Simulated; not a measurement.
# Charge state −2 of S_i (8-fold void) in MgS (Fm-3m)

Wanted: the geometry of S_i (8-fold void) at charge −2 in MgS (Fm-3m), and the states that it brings. We take a cell of 54 host atoms with 1 S put in.

Calculated with an electronic-structure code; plane-wave PAW DFT, PBEsol; relaxation and single points of a defect supercell at fixed charge in a uniform background.

### 1. The starting structure

The cell holds 55 atoms: 27 Mg and 28 S. Its edges and angles: a = 10.992 Å, b = 10.992 Å, c = 10.992 Å, α = 60.0°, β = 60.0°, γ = 60.0°. It derives from MgS (space group Fm-3m). Nearest the centre at fractional (0.250, 0.250, 0.917): S55 at 0.00 Å, Mg25 at 2.24 Å, S2 at 2.24 Å, S12 at 2.24 Å, Mg19 at 2.24 Å, Mg7 at 2.24 Å, S24 at 2.24 Å, Mg29 at 2.24 Å. The cell carries charge −2.

Coordinates:

```xyz
55
Lattice="0.0000 7.7729 7.7729 7.7729 0.0000 7.7729 7.7729 7.7729 0.0000" Properties=species:S:1:pos:R:3 pbc="T T T"
Mg    0.0000    0.0000    0.0000
S     2.5910    2.5910    2.5910
Mg    2.5910    2.5910    0.0000
S     5.1819    5.1819    2.5910
Mg    5.1819    5.1819    0.0000
S     7.7729    7.7729    2.5910
Mg    2.5910    0.0000    2.5910
S     5.1819    2.5910    5.1819
Mg    5.1819    2.5910    2.5910
S     7.7729    5.1819    5.1819
Mg    7.7729    5.1819    2.5910
S    10.3638    7.7729    5.1819
Mg    5.1819    0.0000    5.1819
S     7.7729    2.5910    7.7729
Mg    7.7729    2.5910    5.1819
S    10.3638    5.1819    7.7729
Mg   10.3638    5.1819    5.1819
S    12.9548    7.7729    7.7729
Mg    0.0000    2.5910    2.5910
S     2.5910    5.1819    5.1819
Mg    2.5910    5.1819    2.5910
S     5.1819    7.7729    5.1819
Mg    5.1819    7.7729    2.5910
S     7.7729   10.3638    5.1819
Mg    2.5910    2.5910    5.1819
S     5.1819    5.1819    7.7729
Mg    5.1819    5.1819    5.1819
S     7.7729    7.7729    7.7729
Mg    7.7729    7.7729    5.1819
S    10.3638   10.3638    7.7729
Mg    5.1819    2.5910    7.7729
S     7.7729    5.1819   10.3638
Mg    7.7729    5.1819    7.7729
S    10.3638    7.7729   10.3638
Mg   10.3638    7.7729    7.7729
S    12.9548   10.3638   10.3638
Mg    0.0000    5.1819    5.1819
S     2.5910    7.7729    7.7729
Mg    2.5910    7.7729    5.1819
S     5.1819   10.3638    7.7729
Mg    5.1819   10.3638    5.1819
S     7.7729   12.9548    7.7729
Mg    2.5910    5.1819    7.7729
S     5.1819    7.7729   10.3638
Mg    5.1819    7.7729    7.7729
S     7.7729   10.3638   10.3638
Mg    7.7729   10.3638    7.7729
S    10.3638   12.9548   10.3638
Mg    5.1819    5.1819   10.3638
S     7.7729    7.7729   12.9548
Mg    7.7729    7.7729   10.3638
S    10.3638   10.3638   12.9548
Mg   10.3638   10.3638   10.3638
S    12.9548   12.9548   12.9548
S     9.0683    9.0683    3.8864
```

Known beforehand: the electronic dielectric constant, 5.53, and the static one, 14.81, from a response run on this crystal (DFPT, PBEsol) at that run's own cell.

The cell's shortest repeat is 11.0 Å.

### 2. Geometry, PBEsol

Random displacements of about 0.05 Å break the site symmetry at the start, so that the relaxation can reach a distorted minimum if there is one. Forces are taken at one point at (¼, ¼, ¼). The cell holds 2 electrons more than the neutral one, with a uniform background that keeps it neutral on the whole.

Input file qm2.relax/input.yaml:

```yaml
crystal:
  lattice:
    - [0.0, 2.59095128, 2.59095128]
    - [2.59095128, 0.0, 2.59095128]
    - [2.59095128, 2.59095128, 0.0]
  atoms:
    - { symbol: Mg, position: [0.0, 0.0, 0.0] }
    - { symbol: S, position: [0.5, 0.5, 0.5] }
  supercell: [3, 3, 3]
  defects: [{ interstitial: { symbol: S, position: [0.25, 0.25, 0.916667] } }]
total_charge: -2
basis:
  ecutwfc: 420
  xc_grid: 2
hamiltonian:
  xc: pbesol
kpoints:
  mp_grid: { grid: [1, 1, 1], shift: [0.25, 0.25, 0.25] }
scf:
  occupations: { method: fixed }
  max_iter: 60
output:
  forces: true
  charged_corrections: { epsilon: 5.53, static_epsilon: 14.81 }
relax:
  f_tol: 0.02
  max_steps: 80
  random_displacement: { amplitude: 0.05, seed: 8958 }
checkpoint:
  write: "../qm2.relax.run"
  compress: false
  write_wavefunctions: true
  write_every: 100000
```

Command:

```console
dft run input.yaml --threads 4 --pin off --max-ram 7536MiB --backend cpu --events-out ev --progress --plain --runs-dir out
```

Numbers of over 12 decimals in the logs are rounded to 6 here.

The log of the run:

```text
[... repeated set-up lines and file paths are left out, and long positions are rounded to six places ...]
Engine: dft, aarch64-unknown-linux-gnu
Pseudopotentials: kind: paw
Pseudopotential: Mg, paw, valence charge 10, recommended cutoff 420 eV (normal), Mg.paw
Pseudopotential: S, paw, valence charge 6, recommended cutoff 420 eV (normal), S.paw
Functional definition: PBEsol
  exchange = pbesol_x
  correlation = pbesol_c
Crystal: 55 atoms, lattice volume = 939.229 Å³
Basis set: ecut = 420 eV, 18197 PW (Γ), exchange–correlation on 150×150×150 points (8 copies of the dense FFT grid, shifted against one another)
Bands: 275, of which v1, the nominal top of the filled ones, is band 220 counted from 1 (219 counted from 0)
Symmetry: 1 space group operations
k-points: 1
Non-local potential: Mg, projectors of the file, l = 0: 3, l = 1: 2, l = 2: 1
Non-local potential: S, projectors of the file, l = 0: 2, l = 1: 2, l = 2: 2
PAW form: soft (Blöchl's): semilocal exchange-correlation on the pseudo side does not see the compensation charge
PAW frozen core: Mg, regenerated for the run's functional, and the local potential with it (the file was generated under x = pbe(κ = 0.804, μ = 0.219515), c = pbe(β = 0.066725))
PAW frozen core: S, regenerated for the run's functional, and the local potential with it (the file was generated under x = pbe(κ = 0.804, μ = 0.219515), c = pbe(β = 0.066725))
PAW one-centre angular grid: Mg, 110 points (default); XC on 64 Gauss nodes
PAW one-centre angular grid: S, 110 points (default); XC on 64 Gauss nodes
Initial density: superposition of atomic densities (neutral atoms scaled as one to the charged cell's electrons: chi_scale 0, normalization atom), corrected by the library's trained network
Initial wavefunctions: pseudopotential atomic-orbital guess
Functional: x = pbesol(κ = 0.804, μ = 0.123457), c = pbesol(β = 0.046)
SCF iter   1: F=—  HF=-76453.001825 eV  |F-HF|=—  |Δ(HF+E_count)|=         —  Δρ=1.23e-2  dr2=1.50e0  ethr=1.77e-3  ⟨swp⟩=4.0  Hψ=934  notcnv=0  defer=53
preconditioner: auto → Resta (q_TF=auto, 2.404 Å⁻¹)  ε∞=4.0  [insulator: Δε(μ)=1.469 eV  Ē_g=10.486 eV  n_scr=228 (ndim 8)  ℏωp=18.1 eV  f_vac=0.000  ε∞_Penn≈4.0]
SCF iter   2: F=—  HF=-76452.516042 eV  |F-HF|=—  |Δ(HF+E_count)|=   4.86e-1  Δρ=5.66e-3  dr2=3.26e-1  ethr=3.41e-4  ⟨swp⟩=4.0  Hψ=493  notcnv=0  defer=53
SCF iter   3: F=—  HF=-76452.407927 eV  |F-HF|=—  |Δ(HF+E_count)|=   1.08e-1  Δρ=1.49e-3  dr2=4.65e-2  ethr=7.42e-5  ⟨swp⟩=4.0  Hψ=370  notcnv=0  defer=53
SCF iter   4: F=—  HF=-76452.398005 eV  |F-HF|=—  |Δ(HF+E_count)|=   9.92e-3  Δρ=5.04e-4  dr2=4.98e-3  ethr=1.06e-5  ⟨swp⟩=4.0  Hψ=317  notcnv=0  defer=53
SCF iter   5: F=—  HF=-76452.396998 eV  |F-HF|=—  |Δ(HF+E_count)|=   1.01e-3  Δρ=1.46e-4  dr2=1.69e-4  ethr=1.13e-6  ⟨swp⟩=2.0  Hψ=389  notcnv=0  defer=53
SCF iter   6: F=-76452.397018 eV  HF=-76452.397021 eV  |F-HF|=2.21e-6  |Δ(HF+E_count)|=   2.26e-5  Δρ=2.51e-5  dr2=6.67e-6  ethr=2.27e-9  ⟨swp⟩=5.0  Hψ=1043  notcnv=0
SCF 1 converged in 6 iterations: F = -76452.397018 eV  dr2 = 6.67e-6
  greatest PAW one-centre occupation: 1.000 electrons in one spin orbital (limit 2), on the Mg atom at site 28 (counted from 0), in its partial waves of l = 0
relax step   1: F+E_penalty+E_count = -76452.39701837 eV  Δ(F+E_penalty+E_count) = +0.000e0 eV  max|allowed force component| = 3.126e0 eV/Å  Δτ_max = 0.0000 Å  (6 SCF iters, dr2 threshold 1.00e-5 eV, accepted)
[... the SCF cycles and remarks between the steps are left out from here to the last step ...]
relax step   2: F+E_penalty+E_count = -76456.19353931 eV  Δ(F+E_penalty+E_count) = -3.797e0 eV  max|allowed force component| = 1.931e0 eV/Å  Δτ_max = 0.1963 Å  (5 SCF iters, dr2 threshold 1.00e-4 eV, accepted)
relax step   3: F+E_penalty+E_count = -76457.88846452 eV  Δ(F+E_penalty+E_count) = -1.695e0 eV  max|allowed force component| = 6.672e-1 eV/Å  Δτ_max = 0.1986 Å  (5 SCF iters, dr2 threshold 1.00e-4 eV, accepted)
relax step   4: F+E_penalty+E_count = -76458.16061601 eV  Δ(F+E_penalty+E_count) = -2.722e-1 eV  max|allowed force component| = 1.486e-1 eV/Å  Δτ_max = 0.1530 Å  (5 SCF iters, dr2 threshold 5.31e-5 eV, accepted)
relax step   5: F+E_penalty+E_count = -76458.07523070 eV  Δ(F+E_penalty+E_count) = +8.539e-2 eV  max|allowed force component| = 8.099e-1 eV/Å  Δτ_max = 0.2000 Å  (6 SCF iters, dr2 threshold 1.38e-6 eV, rejected (line search))
relax step   6: F+E_penalty+E_count = -76458.19704158 eV  Δ(F+E_penalty+E_count) = -3.643e-2 eV  max|allowed force component| = 3.737e-2 eV/Å  Δτ_max = 0.0707 Å  (6 SCF iters, accepted)
relax step   7: F+E_penalty+E_count = -76458.19910786 eV  Δ(F+E_penalty+E_count) = -2.066e-3 eV  max|allowed force component| = 3.434e-2 eV/Å  Δτ_max = 0.0071 Å  (5 SCF iters, accepted)
relax step   8: F+E_penalty+E_count = -76458.19623081 eV  Δ(F+E_penalty+E_count) = +2.877e-3 eV  max|allowed force component| = 1.467e-1 eV/Å  Δτ_max = 0.0609 Å  (6 SCF iters, rejected (line search))
SCF iter   1: F=—  HF=-76458.201114 eV  |F-HF|=—  |Δ(HF+E_count)|=         —  Δρ=8.45e-4  dr2=3.94e-3  ethr=1.10e-5  ⟨swp⟩=6.0  Hψ=557  notcnv=0  defer=52
SCF iter   2: F=—  HF=-76458.200856 eV  |F-HF|=—  |Δ(HF+E_count)|=   2.58e-4  Δρ=4.63e-4  dr2=1.15e-3  ethr=8.94e-7  ⟨swp⟩=2.0  Hψ=407  notcnv=0  defer=52
SCF iter   3: F=—  HF=-76458.200845 eV  |F-HF|=—  |Δ(HF+E_count)|=   1.04e-5  Δρ=4.59e-5  dr2=2.03e-5  ethr=2.60e-7  ⟨swp⟩=2.0  Hψ=421  notcnv=0  defer=52
SCF iter   4: F=—  HF=-76458.200707 eV  |F-HF|=—  |Δ(HF+E_count)|=   1.39e-4  Δρ=1.07e-5  dr2=1.36e-6  ethr=4.61e-9  ⟨swp⟩=2.0  Hψ=421  notcnv=0  defer=48
SCF iter   5: F=—  HF=-76458.200706 eV  |F-HF|=—  |Δ(HF+E_count)|=   6.10e-8  Δρ=2.57e-6  dr2=1.13e-7  ethr=2.27e-11  ⟨swp⟩=5.0  Hψ=882  notcnv=0
SCF iter   6: F=-76458.200706 eV  HF=-76458.200706 eV  |F-HF|=1.59e-9  |Δ(HF+E_count)|=   8.92e-9  Δρ=6.61e-7  dr2=5.62e-9  ethr=2.27e-11  ⟨swp⟩=4.0  Hψ=793  notcnv=0
SCF 9 converged in 6 iterations: F = -76458.200706 eV  dr2 = 5.62e-9
relax step   9: F+E_penalty+E_count = -76458.20070645 eV  Δ(F+E_penalty+E_count) = -1.599e-3 eV  max|allowed force component| = 1.995e-2 eV/Å  Δτ_max = 0.0305 Å  (6 SCF iters, accepted)
NSCF: frozen V_eff on 1 k-points
the band table was solved once a step of the walk had ended and its energy, with any forces and stress, was formed, with the checks that follow a solve (1145 applications of the Hamiltonian). They found nothing against the state; [...]
SCF converged after 6 iterations
Free energy (F): -76458.200706 eV
Harris-Foulkes:  -76458.200706 eV  (|F-HF|=1.59e-9)
Internal energy: -76458.200706 eV  (E = F + TS)
E sigma→0 (E₀):  -76458.200706 eV
Fermi energy:    8.351712 eV
--- Per-component energies (eV) ---
  E_band       = -8746.620290
  E_kinetic    = 5171.056175
  E_local      = -44845.826857  (includes V_loc(G=0)·N_el)
  E_nonlocal   = 3389.785502
  E_hartree    = 15978.628965
  E_xc         = -3543.197145
  E_vxc        = -3552.711662  (∫ρ·V_xc dr)
  E_paw        = -23954.428856  (= ΣΔE_a)
  E_vpaw       = -866.181159  (= ΣTr[D̂ρ^β])
  E_aug_tail   = -0.000056  (compensation charges beyond the density's cutoff)
  E_ewald      = -28657.542297
  E_core_change = 3.323862  (= ΣΔE_core)
  E_smearing   = -0.000000  (= −TS)
  E_closure    = -0.000000  (closes the sum)
  E_deformation_potential = -27.818750  (in the stress; not in F)
  Σ components = -76458.200706   (vs F -76458.200706, Δ=0.00e0)
--- Forces (eV/Å), atoms counted from 1 ---
  atom   1  Mg    -0.00353352    -0.00206299    -0.00678169
  atom   2  S      0.01361553     0.01355504     0.01213683
  [... 3 atoms left out ...]
  atom   6  S      0.01696558     0.01049000     0.01897866
  atom   7  Mg    -0.01650083    -0.00032720    -0.00418638
  [... 1 atom left out ...]
  atom   9  Mg    -0.00427163    -0.00287345     0.00183369
  [... 2 atoms left out ...]
  atom  12  S      0.01575465    -0.00127097     0.00984480
  [... 6 atoms left out ...]
  atom  19  Mg     0.00142551    -0.01624498    -0.00259501
  [... 4 atoms left out ...]
  atom  24  S      0.00727932     0.00930793     0.00523576
  atom  25  Mg     0.00589999     0.00177990     0.00998280
  [... 3 atoms left out ...]
  atom  29  Mg    -0.00371832     0.00616935    -0.00739597
  [... 25 atoms left out ...]
  atom  55  S     -0.01968760    -0.01249660    -0.01994598
  max |Σ_I F_I| component: 1.32e-5 eV/Å
--- Charged-cell corrections in eV (Makov–Payne, q = -2.000 e, ε = 14.810) ---
  F (periodic)     = -76458.200706  (uncorrected; the corrections below are reported, never added to it)
  E_corr1          = +0.573512  (monopole, q²α_M/2εL)
  F Makov-Payne    = -76457.627194  (F + E_corr1; no measured alignment; for a localised charge, not one spread in a band: unchecked)
  no potential alignment in this run, which stands beside a crystal: run the host's input off dft write-host-input, and read the two finished runs by dft place-levels (neither reads a slab, a wire or a sheet, whose cell leaves a vacuum)
--- Band table (eV) ---
  k-point 0: bands = ["-67.9821", "-67.9817", "-67.9808", "-67.9590", [... 267 left out ...] "13.9475", "14.0629", "14.1659", "14.1664"]
--- Relaxed structure (9 steps of the walk, 7 accepted, 0 SCFs on fresh bases) ---
  F+E_penalty+E_count = -76458.20070645 eV   max|allowed force component| = 1.995e-2 eV/Å
  atoms:
    - { symbol: Mg, position: [-0.000488, -0.000694, -0.003023] }
    - { symbol: S, position: [0.144715, 0.144675, 0.220170] }
    [... 3 atoms left out ...]
    - { symbol: S, position: [0.151642, 0.151197, 0.816881] }
    - { symbol: Mg, position: [-0.005498, 0.336743, 0.002416] }
    [... 1 atom left out ...]
    - { symbol: Mg, position: [-0.001188, 0.329055, 0.337720] }
    [... 2 atoms left out ...]
    - { symbol: S, position: [0.144925, 0.554354, 0.810229] }
    [... 6 atoms left out ...]
    - { symbol: Mg, position: [0.337096, -0.005799, 0.002151] }
    [... 4 atoms left out ...]
    - { symbol: S, position: [0.554743, 0.144525, 0.810722] }
    - { symbol: Mg, position: [0.341314, 0.340427, 0.006886] }
    [... 3 atoms left out ...]
    - { symbol: Mg, position: [0.335720, 0.337009, 0.660012] }
    [... 25 atoms left out ...]
    - { symbol: S, position: [0.255705, 0.255396, 0.921126] }
```

Wall time 94 s (4 threads of Arm Neoverse V1, shared host); peak memory 1.7 GiB; 5.9 min of CPU time.

The steps of the relaxation:

```tsv
step	energy less that of the first step (eV)	largest force component (eV/Å)
1	0.0000	3.1262
2	-3.7965	1.9310
3	-5.4914	0.6672
4	-5.7636	0.1486
5	-5.6782	0.8099
6	-5.8000	0.0374
7	-5.8021	0.0343
8	-5.7992	0.1467
9	-5.8037	0.0199
```

Relaxation steps 5, 8 were tried and not accepted.

The atoms that moved most (Å, from the sites as typed, ahead of the random displacement, the mean shift of all atoms taken out):

```tsv
atom	dx	dy	dz	length
S24	-0.343	0.253	0.250	0.494
S2	0.250	0.249	-0.345	0.493
S12	0.248	-0.345	0.250	0.493
S6	-0.243	-0.241	-0.240	0.418
Mg25	0.114	0.119	0.114	0.200
S55	0.082	0.083	0.083	0.143
Mg17	0.030	-0.071	0.029	0.083
Mg3	0.028	0.028	-0.071	0.081
```

The largest force component ends at 0.0199 eV/Å, within the tolerance of 0.02 eV/Å. The energy fell by 5.80 eV, counted from the randomly displaced start.

Neighbours of S55 at the end:

```tsv
atom	distance (Å)
Mg25	2.301
Mg29	2.347
Mg7	2.347
Mg19	2.347
S12	2.692
S24	2.692
S2	2.692
S6	2.805
```

(Continued in part 2 of 2.)

[Logs are printed without paths, hosts, clocks, repeated set-up lines and the standing remarks that a program may print on its own settings, such as how far it seeks lower states.]

[Hosts, paths, dates, database ids (printed as entryN), source tags and the programs' standing remarks are cut or masked in the printed files.]

[A defect's name tells the site on which it was built; relaxed atoms can leave that site.]

[For some hosts the program warned that the k-mesh of the response run may be too coarse for force constants and the static dielectric constant; such warnings are not shown here.]
